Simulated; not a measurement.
# How KF (Carobbiite, Fm-3m) expands on warming

Wanted: α(T), C_P(T) and B(T) of KF (Carobbiite) in the quasi-harmonic approximation.

Experimental results on record:
- volume expansion coefficient 104.4 1e-6/K and heat capacity C_P per formula unit 49 J/mol/K near room temperature (given in “High-Throughput Prediction of Finite-Temperature Properties using the Quasi-Harmonic Approximation”, 2016, arXiv:1603.06924)
- volume expansion coefficient 95.1 1e-6/K near room temperature (given in “Descriptors for thermal expansion in solids”, 2017, arXiv:1701.03966)

Main program and level: unnamed code; DFT RPBE, scalar-relativistic, plane waves, PAW.

**1. Starting point**

Symmetry: Fm-3m, No. 225, cubic system. The conventional cell has a = 5.344 Å, b = 5.344 Å, c = 5.344 Å, α = 90.00°, β = 90.00°, γ = 90.00°. Nearest to K lie 6 F at 2.67 Å. Nearest to F lie 6 K at 2.67 Å. Farther neighbours and most contacts between anions are not listed.

**2. A first coarse run**

Before spending time, one coarse run tells the gap and the pressure of the starting cell.

Input file input.yaml:

```yaml
crystal:
  lattice:
    - [0.0, 2.67185, 2.67185]
    - [2.67185, 0.0, 2.67185]
    - [2.67185, 2.67185, 0.0]
  atoms:
    - { symbol: K, position: [0.0, 0.0, 0.0] }
    - { symbol: F, position: [0.5, 0.5, 0.5] }
kpoints:
  mp_grid: { grid: [6, 6, 6] }
hamiltonian:
  xc: rpbe
scf:
  occupations: { method: gaussian, width: 0.1 }
output:
  forces: true
  stress: true
  eigenvalues: true
```

On the command line:

```
$ dft run input.yaml --threads 2 --pin off --max-ram 5120MiB --backend cpu --events-out ev --progress --plain --runs-dir out
```

Numbers of over 12 decimals in the logs are rounded to 6 here.

Log:

```text
Engine: dft, aarch64-unknown-linux-gnu
Pseudopotentials: kind: paw
Pseudopotential: K, paw, valence charge 9, recommended cutoff 420 eV (normal), K.paw
Pseudopotential: F, paw, valence charge 7, recommended cutoff 420 eV (normal), F.paw
Functional definition: RPBE
  parameter kappa = 0.804
  parameter beta = 0.066725
  exchange = rpbe_x(kappa = kappa, mu = beta*pi^2/3)
  correlation = pbe_c(beta = beta)
Crystal: 2 atoms, lattice volume = 38.148 Å³
Basis set: ecut = 420 eV, 725 PW (Γ), exchange–correlation on 54×54×54 points (8 copies of the dense FFT grid, shifted against one another)
Bands: 12, of which v1, the nominal top of the filled ones, is band 8 counted from 1 (7 counted from 0)
Symmetry: 48 space group operations
Space group: Fm-3m (ITA 225), of the structure as read, at distance tolerance 3.4e-5 Å
k-points: 16 of 216
Non-local potential: K, projectors of the file, l = 0: 3, l = 1: 2, l = 2: 2
Non-local potential: F, projectors of the file, l = 0: 2, l = 1: 2, l = 2: 1
PAW form: soft (Blöchl's): semilocal exchange-correlation on the pseudo side does not see the compensation charge
PAW frozen core: K, regenerated for the run's functional, and the local potential with it (the file was generated under x = pbe(κ = 0.804, μ = 0.219515), c = pbe(β = 0.066725))
PAW frozen core: F, regenerated for the run's functional, and the local potential with it (the file was generated under x = pbe(κ = 0.804, μ = 0.219515), c = pbe(β = 0.066725))
PAW one-centre angular grid: K, 110 points (default); XC on 64 Gauss nodes
PAW one-centre angular grid: F, 110 points (default); XC on 64 Gauss nodes
Initial density: superposition of atomic densities (neutral atoms: chi_scale 0, normalization atom), corrected by the library's trained network
Initial wavefunctions: pseudopotential atomic-orbital guess
Functional: x = rpbe, c = pbe(β = 0.066725)
SCF iter   1: F=—  HF=-2355.087399 eV  |F-HF|=—  |Δ(HF+E_count)|=         —  Δρ=5.64e-3  dr2=1.08e-2  ethr=1.77e-3  ⟨swp⟩=5.6  Hψ=1195  notcnv=0
preconditioner: auto → none  [insulator: Δε(μ)=6.607 eV  Ē_g=17.885 eV  σ=0.100 eV  W_gap=1.00  n_scr=14 (ndim 8)  ℏωp=22.5 eV  f_vac=0.122  D(μ)=0.00/eV (n_scr^D=0)  ε∞_Penn≈2.6]
SCF iter   2: F=—  HF=-2355.086514 eV  |F-HF|=—  |Δ(HF+E_count)|=   8.85e-4  Δρ=4.77e-3  dr2=4.21e-3  ethr=6.73e-5  ⟨swp⟩=2.0  Hψ=453  notcnv=0
SCF iter   3: F=—  HF=-2355.085370 eV  |F-HF|=—  |Δ(HF+E_count)|=   1.14e-3  Δρ=1.16e-3  dr2=2.21e-4  ethr=2.63e-5  ⟨swp⟩=2.0  Hψ=240  notcnv=0
SCF iter   4: F=—  HF=-2355.085406 eV  |F-HF|=—  |Δ(HF+E_count)|=   3.69e-5  Δρ=2.54e-4  dr2=2.15e-5  ethr=1.38e-6  ⟨swp⟩=2.0  Hψ=320  notcnv=0
SCF iter   5: F=—  HF=-2355.085386 eV  |F-HF|=—  |Δ(HF+E_count)|=   2.06e-5  Δρ=2.15e-5  dr2=1.01e-7  ethr=1.34e-7  ⟨swp⟩=2.0  Hψ=240  notcnv=0
SCF iter   6: F=-2355.085386 eV  HF=-2355.085386 eV  |F-HF|=1.25e-9  |Δ(HF+E_count)|=   6.50e-8  Δρ=5.74e-6  dr2=8.23e-9  ethr=6.25e-10  ⟨swp⟩=5.0  Hψ=913  notcnv=0
SCF 1 converged in 6 iterations: F = -2355.085386 eV  dr2 = 8.23e-9
  greatest PAW one-centre occupation: 0.988 electrons in one spin orbital (limit 2), on the K atom at site 0 (counted from 0), in its partial waves of l = 0
SCF converged after 6 iterations
Free energy (F): -2355.085386 eV
Harris-Foulkes:  -2355.085386 eV  (|F-HF|=1.25e-9)
Internal energy: -2355.085386 eV  (E = F + TS)
E sigma→0 (E₀):  -2355.085386 eV
Fermi energy:    4.947664 eV
--- Per-component energies (eV) ---
  E_band       = -122.851907
  E_kinetic    = 463.714439
  E_local      = -1111.743719  (includes V_loc(G=0)·N_el)
  E_nonlocal   = 84.089532
  E_hartree    = 402.352073
  E_xc         = -218.106268
  E_vxc        = -270.043877  (∫ρ·V_xc dr)
  E_paw        = -987.259471  (= ΣΔE_a)
  E_vpaw       = -93.572456  (= ΣTr[D̂ρ^β])
  E_aug_tail   = 0.002081  (compensation charges beyond the density's cutoff)
  E_ewald      = -988.061939
  E_core_change = -0.072114  (= ΣΔE_core)
  E_smearing   = -0.000000  (= −TS)
  E_closure    = -0.000000  (closes the sum)
  Σ components = -2355.085386   (vs F -2355.085386, Δ=0.00e0)
--- Forces (eV/Å), atoms counted from 1 ---
  atom   1  K     -0.00000000     0.00000000    -0.00000000
  atom   2  F      0.00000000    -0.00000000    -0.00000000
  max |Σ_I F_I| component: 2.90e-29 eV/Å
--- Stress (GPa, compression-positive) ---
        4.071221       0.000000      -0.000000
        0.000000       4.071221      -0.000000
       -0.000000      -0.000000       4.071221
  P = ⅓ Tr σ = 4.0712 GPa (40.712 kbar)
--- Band table (eV; the first three rows and the last of 16) ---
  k-point 0: bands = [... 4 lower, -7.8249, 1.6894, 1.6894, 1.6894, 8.2043, 12.4713, 12.4713, 12.4713]
  k-point 1: bands = [... 4 lower, -7.8337, 1.4710, 1.6021, 1.6021, 8.9342, 12.1420, 12.8147, 12.8147]
  k-point 2: bands = [... 4 lower, -7.8511, 1.1000, 1.4333, 1.4333, 10.4536, 12.0108, 13.4920, 13.4920]
  k-point 15: bands = [... 4 lower, -7.9376, 1.3812, 1.5037, 1.5750, 10.8665, 12.5537, 12.7417, 15.1499]
```

Run time: 0.85 s. Hardware: 2 threads of Arm Neoverse V2, shared host; peak memory 0.26 GiB.

This step gave:

```yaml
pressure: 4.071 GPa
gap_on_the_k_mesh: 6.515 eV
volume_per_atom: 19.07 Å³
```

The start is under 4.1 GPa at this level and looks like an insulator or semiconductor on this mesh.

**3. Finding the static equilibrium**

Phonons are second derivatives about a minimum, so cell and atoms are relaxed first, inside the symmetry of the start.

input.yaml, the sections that differ from step 2:

```yaml
kpoints:
  mp_grid: { grid: [8, 8, 8] }
scf:
  occupations: { method: gaussian, width: 0.02 }
output:
  forces: true
  stress: true
  eigenvalues: true
  write_density: true
  write_potential: true
  elf: true
  volumetric_format: npy
relax:
  adjacent_minimum: "off"
  f_tol: 0.005
  max_steps: 80
  cell: { stress_tol: 0.05 }
# crystal, hamiltonian: as in step 2
```

Log:

```text
[...]
Crystal: 2 atoms, lattice volume = 38.148 Å³
Basis set: ecut = 420 eV, 725 PW (Γ), exchange–correlation on 54×54×54 points (8 copies of the dense FFT grid, shifted against one another)
Bands: 12, of which v1, the nominal top of the filled ones, is band 8 counted from 1 (7 counted from 0)
Symmetry: 48 space group operations
[...]
k-points: 29 of 512
[...]
SCF iter   1: F=—  HF=-2355.087457 eV  |F-HF|=—  |Δ(HF+E_count)|=         —  Δρ=5.67e-3  dr2=1.09e-2  ethr=1.77e-3  ⟨swp⟩=6.0  Hψ=2289  notcnv=0
[...]
SCF iter   6: F=-2355.085438 eV  HF=-2355.085438 eV  |F-HF|=9.01e-10  |Δ(HF+E_count)|=   5.72e-8  Δρ=6.09e-6  dr2=9.56e-9  ethr=6.25e-10  ⟨swp⟩=9.0  Hψ=2325  notcnv=0
SCF 1 converged in 6 iterations: F = -2355.085438 eV  dr2 = 9.56e-9
[...]
relax step   1: F+E_penalty+E_count = -2355.08543794 eV  Δ(F+E_penalty+E_count) = +0.000e0 eV  max|allowed force component| = 1.650e-29 eV/Å  Δτ_max = 0.0000 Å  P = +4.072 GPa  Ω = 38.148 Å³  (6 SCF iters, dr2 threshold 1.00e-7 eV, accepted)
Crystal: 2 atoms, lattice volume = 42.996 Å³
Basis set: ecut = 420 eV, 869 PW (Γ), exchange–correlation on 54×54×54 points (8 copies of the dense FFT grid, shifted against one another)
[...]
iter 1 solved again at ethr=2.51e-4 eV; its pass at ethr=3.10e-3 eV (dr2=4.02e-2 eV) is discarded
[...]
SCF iter   6: F=-2355.128292 eV  HF=-2355.128292 eV  |F-HF|=1.17e-8  |Δ(HF+E_count)|=   3.51e-6  Δρ=1.02e-5  dr2=3.21e-8  ethr=1.25e-9  ⟨swp⟩=10.1  Hψ=2601  notcnv=0
SCF 2 converged in 6 iterations: F = -2355.128292 eV  dr2 = 3.21e-8
relax step   2: F+E_penalty+E_count = -2355.12829246 eV  Δ(F+E_penalty+E_count) = -4.285e-2 eV  max|allowed force component| = 5.407e-30 eV/Å  Δτ_max = 0.0000 Å  P = -0.448 GPa  Ω = 42.996 Å³  energy of the carried Pulay correction = -7.309e-3 eV  (6 SCF iters, dr2 threshold 2.00e-7 eV, accepted)
Crystal: 2 atoms, lattice volume = 42.462 Å³
[...]
SCF iter   5: F=-2355.129854 eV  HF=-2355.129854 eV  |F-HF|=2.65e-8  |Δ(HF+E_count)|=   4.13e-7  Δρ=6.00e-6  dr2=8.45e-9  ethr=1.25e-9  ⟨swp⟩=8.1  Hψ=2291  notcnv=0
SCF 3 converged in 5 iterations: F = -2355.129854 eV  dr2 = 8.45e-9
relax step   3: F+E_penalty+E_count = -2355.12985388 eV  Δ(F+E_penalty+E_count) = -1.561e-3 eV  max|allowed force component| = 5.456e-30 eV/Å  Δτ_max = 0.0000 Å  P = -0.029 GPa  Ω = 42.462 Å³  energy of the carried Pulay correction = -6.546e-3 eV  (5 SCF iters, dr2 threshold 2.00e-7 eV, accepted)
[...]
relax step   4: F+E_penalty+E_count = -2355.14384245 eV  Δ(F+E_penalty+E_count) = -1.399e-2 eV  max|allowed force component| = 1.190e-29 eV/Å  Δτ_max = 0.0000 Å  P = +0.597 GPa  Ω = 42.462 Å³  stress off target by 5.97e-1 GPa  SCF on the basis re-selected at this cell (its energy is not comparable with the rows above)  (6 SCF iters)
[...]
relax step   5: F+E_penalty+E_count = -2355.14436850 eV  Δ(F+E_penalty+E_count) = -5.261e-4 eV  max|allowed force component| = 7.757e-30 eV/Å  Δτ_max = 0.0000 Å  P = +0.147 GPa  Ω = 43.219 Å³  energy of the carried Pulay correction = -1.217e-3 eV  (5 SCF iters, dr2 threshold 2.00e-7 eV, accepted)
[...]
relax step   6: F+E_penalty+E_count = -2355.14403536 eV  Δ(F+E_penalty+E_count) = +3.331e-4 eV  max|allowed force component| = 6.557e-30 eV/Å  Δτ_max = 0.0000 Å  P = +0.005 GPa  Ω = 43.472 Å³  energy of the carried Pulay correction = -1.670e-3 eV  (5 SCF iters, dr2 threshold 5.38e-8 eV, accepted)
[...]
SCF iter   6: F=-2355.145727 eV  HF=-2355.145727 eV  |F-HF|=2.82e-10  |Δ(HF+E_count)|=   2.66e-8  Δρ=3.03e-7  dr2=5.21e-12  ethr=1.00e-12  ⟨swp⟩=4.0  Hψ=1584  notcnv=0
SCF 7 converged in 6 iterations: F = -2355.145727 eV  dr2 = 5.21e-12
relax step   7: F+E_penalty+E_count = -2355.14572746 eV  Δ(F+E_penalty+E_count) = -1.692e-3 eV  max|allowed force component| = 2.580e-30 eV/Å  Δτ_max = 0.0000 Å  P = +0.029 GPa  Ω = 43.472 Å³  stress off target by 2.90e-2 GPa  SCF on the basis re-selected at this cell (its energy is not comparable with the rows above)  (6 SCF iters)
[...]
SCF converged after 6 iterations
Free energy (F): -2355.145727 eV
[...]
Internal energy: -2355.145727 eV  (E = F + TS)
E sigma→0 (E₀):  -2355.145727 eV
Fermi energy:    3.782590 eV
[...]
--- Stress (GPa, compression-positive) ---
        0.028988      -0.000000      -0.000000
       -0.000000       0.028988      -0.000000
       -0.000000      -0.000000       0.028988
  P = ⅓ Tr σ = 0.0290 GPa (0.290 kbar)
--- Band table (eV; the first three rows and the last of 29) ---
  k-point 0: bands = [... 4 lower, -9.1263, 0.8591, 0.8591, 0.8591, 6.7060, 11.2460, 11.2460, 11.2460]
  k-point 1: bands = [... 4 lower, -9.1304, 0.7505, 0.8220, 0.8220, 7.0853, 11.0346, 11.4197, 11.4197]
  k-point 2: bands = [... 4 lower, -9.1402, 0.5172, 0.7339, 0.7339, 8.0607, 10.7031, 11.8384, 11.8384]
  k-point 28: bands = [... 4 lower, -9.1919, 0.5537, 0.6814, 0.6814, 10.3477, 10.3477, 11.4408, 13.3537]
--- Relaxed structure (5 steps of the walk, 5 accepted, 2 SCFs on fresh bases) ---
  F+E_penalty+E_count = -2355.14572746 eV   max|allowed force component| = 2.580e-30 eV/Å   (the final SCF, on the basis selected at the relaxed cell)
  cell:  # Å, volume = 43.4715 Å³
    - [0, 2.790775, 2.790775]
    - [2.790775, 0, 2.790775]
    - [2.790775, 2.790775, 0]
  atoms:
    - { symbol: K, position: [0, 0, 0] }
    - { symbol: F, position: [0.5, 0.5, 0.5] }
```

Run time: 3.8 s. Hardware: 2 threads; peak memory 0.29 GiB; 7.1 s of CPU time.

Step by step:

```
step  energy less that of the first step (eV)  largest force component (eV/Å)  pressure (GPa)  volume (Å³)
   1                                   0.0000                          0.0000            4.07        38.15
   2                                  -0.0429                          0.0000           -0.45        43.00
   3                                  -0.0444                          0.0000           -0.03        42.46
  4*                                  -0.0584                          0.0000            0.60        42.46
   5                                  -0.0589                          0.0000            0.15        43.22
   6                                  -0.0586                          0.0000            0.01        43.47
  7*                                  -0.0603                          0.0000            0.03        43.47
```

Relaxation steps marked * repeat the geometry before them on a plane-wave basis chosen anew for their cell, so energy and pressure can jump there.

Forces are held to the 48 operations that the run works with; a distortion that breaks them can't arise in this run.

```
conventional cell, symmetrised  before  after   change
                         a (Å)   5.344  5.582   +4.5 %
                         b (Å)   5.344  5.582   +4.5 %
                         c (Å)   5.344  5.582   +4.5 %
              volume (Å³/atom)   19.07  21.74  +14.0 %
```

The relaxed structure:

```cif
data_structure
_symmetry_space_group_name_H-M 'P 1'
_symmetry_Int_Tables_number 1
_cell_length_a 3.9468
_cell_length_b 3.9468
_cell_length_c 3.9468
_cell_angle_alpha 60.000
_cell_angle_beta 60.000
_cell_angle_gamma 60.000
_cell_volume 43.47
loop_
_atom_site_label
_atom_site_type_symbol
_atom_site_fract_x
_atom_site_fract_y
_atom_site_fract_z
_atom_site_occupancy
K1 K 0.00000 0.00000 0.00000 1
F2 F 0.50000 0.50000 0.50000 1
```

Numbers from this step:

| Item | Value |
| --- | --- |
| pressure | 0.02899 GPa |
| gap on the k-mesh | 5.847 eV |
| volume per atom | 21.74 Å³ |

ELF in the ac plane of the conventional cell at fractional y = 0.000, with atoms of K and F within 0.2 Å of it. It is the smooth field of the valence electrons, not physical close to the nuclei.

Ten even steps from '_' (0.01) to '@' (0.86), each cell a mean:
```
%%@@%%::..##@@##%%%%==__**@@@@
@@@@**....++%%@@%%##--__==%%@@
**++::____::======--..__..==**
______________________________
==--::____::==**++--____..--==
%%%%++....**@@@@@@%%--__--##%%
%%@@##..::%%@@%%@@@@++__==%%%%
**@@##..::@@@@##%%@@**__==@@##
@@@@**..::%%@@@@@@@@==__==%%@@
##**--____==%%@@%%**::__::++##
....________::::::..______....
::..________........______..::
%%##==____--**####++::__::**%%
@@@@##....**@@@@@@%%--__++@@@@
##@@%%::..##@@**%%%%==__**@@%%
```
Columns run along a (5.6 Å), rows up along c (5.6 Å), edges of the conventional cell, whose origin can differ from the input's. Atoms in or near the plane, at fractional coordinates: K at (0.00, 0.00), K at (0.50, 0.50), F at (0.50, 0.00), F at (0.00, 0.50).

Valence density in the ac plane of the conventional cell at fractional y = 0.000, with atoms of K and F within 0.2 Å of it. It is the smooth field of the valence electrons, not physical close to the nuclei.

Values in e/Å³, 15 rows by 15 columns, each cell a mean:
```
 4  3  1  0  0  1  3  8  6  1  0  0  0  2  4
 2  1  0  0  0  0  1  2  1  0  0  0  0  1  2
 0  0  0  0  0  0  0  0  0  0  0  0  0  0  0
 0  0  0  0  0  0  0  0  0  0  0  0  0  0  0
 0  0  0  0  0  0  0  0  0  0  0  0  0  0  0
 2  1  0  0  0  0  1  2  2  1  0  0  0  0  1
 8  3  0  0  0  1  3  4  3  2  0  0  0  1  6
11  4  1  0  0  1  3  4  4  2  0  0  0  2  8
 4  2  0  0  0  1  2  3  3  1  0  0  0  1  3
 1  0  0  0  0  0  1  1  1  0  0  0  0  0  1
 0  0  0  0  0  0  0  0  0  0  0  0  0  0  0
 0  0  0  0  0  0  0  0  0  0  0  0  0  0  0
 1  1  0  0  0  0  0  1  0  0  0  0  0  0  1
 3  2  1  0  0  0  2  4  3  1  0  0  0  1  3
 4  3  1  0  0  1  4 11  8  2  0  0  0  2  4
```
Columns run along a (5.6 Å), rows up along c (5.6 Å), edges of the conventional cell, whose origin can differ from the input's. Atoms in or near the plane, at fractional coordinates: K at (0.00, 0.00), K at (0.50, 0.50), F at (0.50, 0.00), F at (0.00, 0.50).

Electrostatic potential energy in the ac plane of the conventional cell at fractional y = 0.000, with atoms of K and F within 0.2 Å of it. With pseudopotentials it is smooth inside the atoms' cores, unlike the true potential.

Values in eV, 15 rows by 15 columns, each cell a mean:
```
-42 -33 -10   3   7   5 -21 -37 -31  -3   8   5  -2 -23 -40
-26 -15  -2   4   7   8   2  -9  -4   7   8   6   2  -9 -23
 -3   0   4   6   7   8   8   8   8   8   7   6   5   2  -2
  5   6   6   6   6   6   6   5   6   6   6   6   6   6   5
  8   8   8   7   6   4   1  -2  -1   2   5   6   7   8   8
 -7   3   8   7   4  -2 -15 -25 -21  -7   2   6   8   7  -3
-36 -18   6   7   3 -10 -33 -42 -39 -21  -1   6   8  -4 -31
-39 -25   5   7   2 -13 -37 -43 -42 -25  -2   5   8  -9 -37
-26  -8   8   7   3  -6 -26 -37 -33 -15   1   6   8   2 -21
  4   7   8   7   5   1  -6 -13 -10  -2   4   6   8   8   5
  7   7   7   7   6   5   3   2   3   4   6   6   7   7   7
  3   4   5   6   7   7   7   7   7   7   7   6   6   4   3
-12  -5   2   5   7   8   8   5   6   8   8   6   4  -2 -10
-36 -24  -5   4   7   7  -8 -25 -18   3   8   6   0 -15 -33
-43 -36 -12   3   7   4 -26 -39 -36  -7   8   5  -3 -26 -42
```
Columns run along a (5.6 Å; values clipped at the 3rd and 97th percentile), rows up along c (5.6 Å), edges of the conventional cell, whose origin can differ from the input's. Atoms in or near the plane, at fractional coordinates: K at (0.00, 0.00), K at (0.50, 0.50), F at (0.50, 0.00), F at (0.00, 0.50).

The relaxation ends with a pressure of 0.03 GPa.

**4. A second relaxation**

The relaxation is run once more from where the first one ended, as the script does after a large change of volume or of the gap, with mesh and occupations reviewed.

input.yaml, the sections that differ from step 3:

```yaml
crystal:
  lattice:
    - [0.0, 2.7907753574, 2.7907753574]
    - [2.7907753574, 0.0, 2.7907753574]
    - [2.7907753574, 2.7907753574, 0.0]
  atoms:
    - { symbol: K, position: [0.0, 0.0, 0.0] }
    - { symbol: F, position: [0.5, 0.5, 0.5] }
output:
  forces: true
  stress: true
  eigenvalues: true
# kpoints, hamiltonian, scf, relax: as in step 3
```

Log:

```text
[...]
Crystal: 2 atoms, lattice volume = 43.472 Å³
Basis set: ecut = 420 eV, 869 PW (Γ), exchange–correlation on 54×54×54 points (8 copies of the dense FFT grid, shifted against one another)
Bands: 12, of which v1, the nominal top of the filled ones, is band 8 counted from 1 (7 counted from 0)
Symmetry: 48 space group operations
[...]
k-points: 29 of 512
[...]
k-point 28: bands = [... 4 lower, -9.1919, 0.5537, 0.6814, 0.6814, 10.3477, 10.3477, 11.4408, 13.3537]
--- Relaxed structure (1 steps of the walk, 1 accepted, 1 SCFs on fresh bases) ---
[...]
cell:  # Å, volume = 43.4715 Å³
    - [0.0, 2.7907753574, 2.7907753574]
    - [2.7907753574, 0.0, 2.7907753574]
    - [2.7907753574, 2.7907753574, 0.0]
  atoms:
    - { symbol: K, position: [0.0, 0.0, 0.0] }
    - { symbol: F, position: [0.5, 0.5, 0.5] }
[key lines of the parts left out:]
SCF converged after 7 iterations
Free energy (F): -2355.145727 eV
Fermi energy:    3.782589 eV
P = ⅓ Tr σ = 0.0290 GPa (0.290 kbar)
```

Elapsed: 1.2 s, on 2 threads; peak memory 0.29 GiB.

Little changed from the start: no atom moved by 0.005 Å and no cell edge by 0.1 %.

This step gave:

```yaml
pressure: 0.02898 GPa
```

(Part 1 of 3 ends here.)

[Logs are printed without paths, hosts, clocks, repeated set-up lines and the standing remarks that a program may print on its own settings, such as how far it seeks lower states.]

[Hosts, paths, dates, database ids (printed as entryN), source tags and the programs' standing remarks are cut or masked in the printed files.]

[A step with changed settings may run another functional than the one named; its input shows which.]
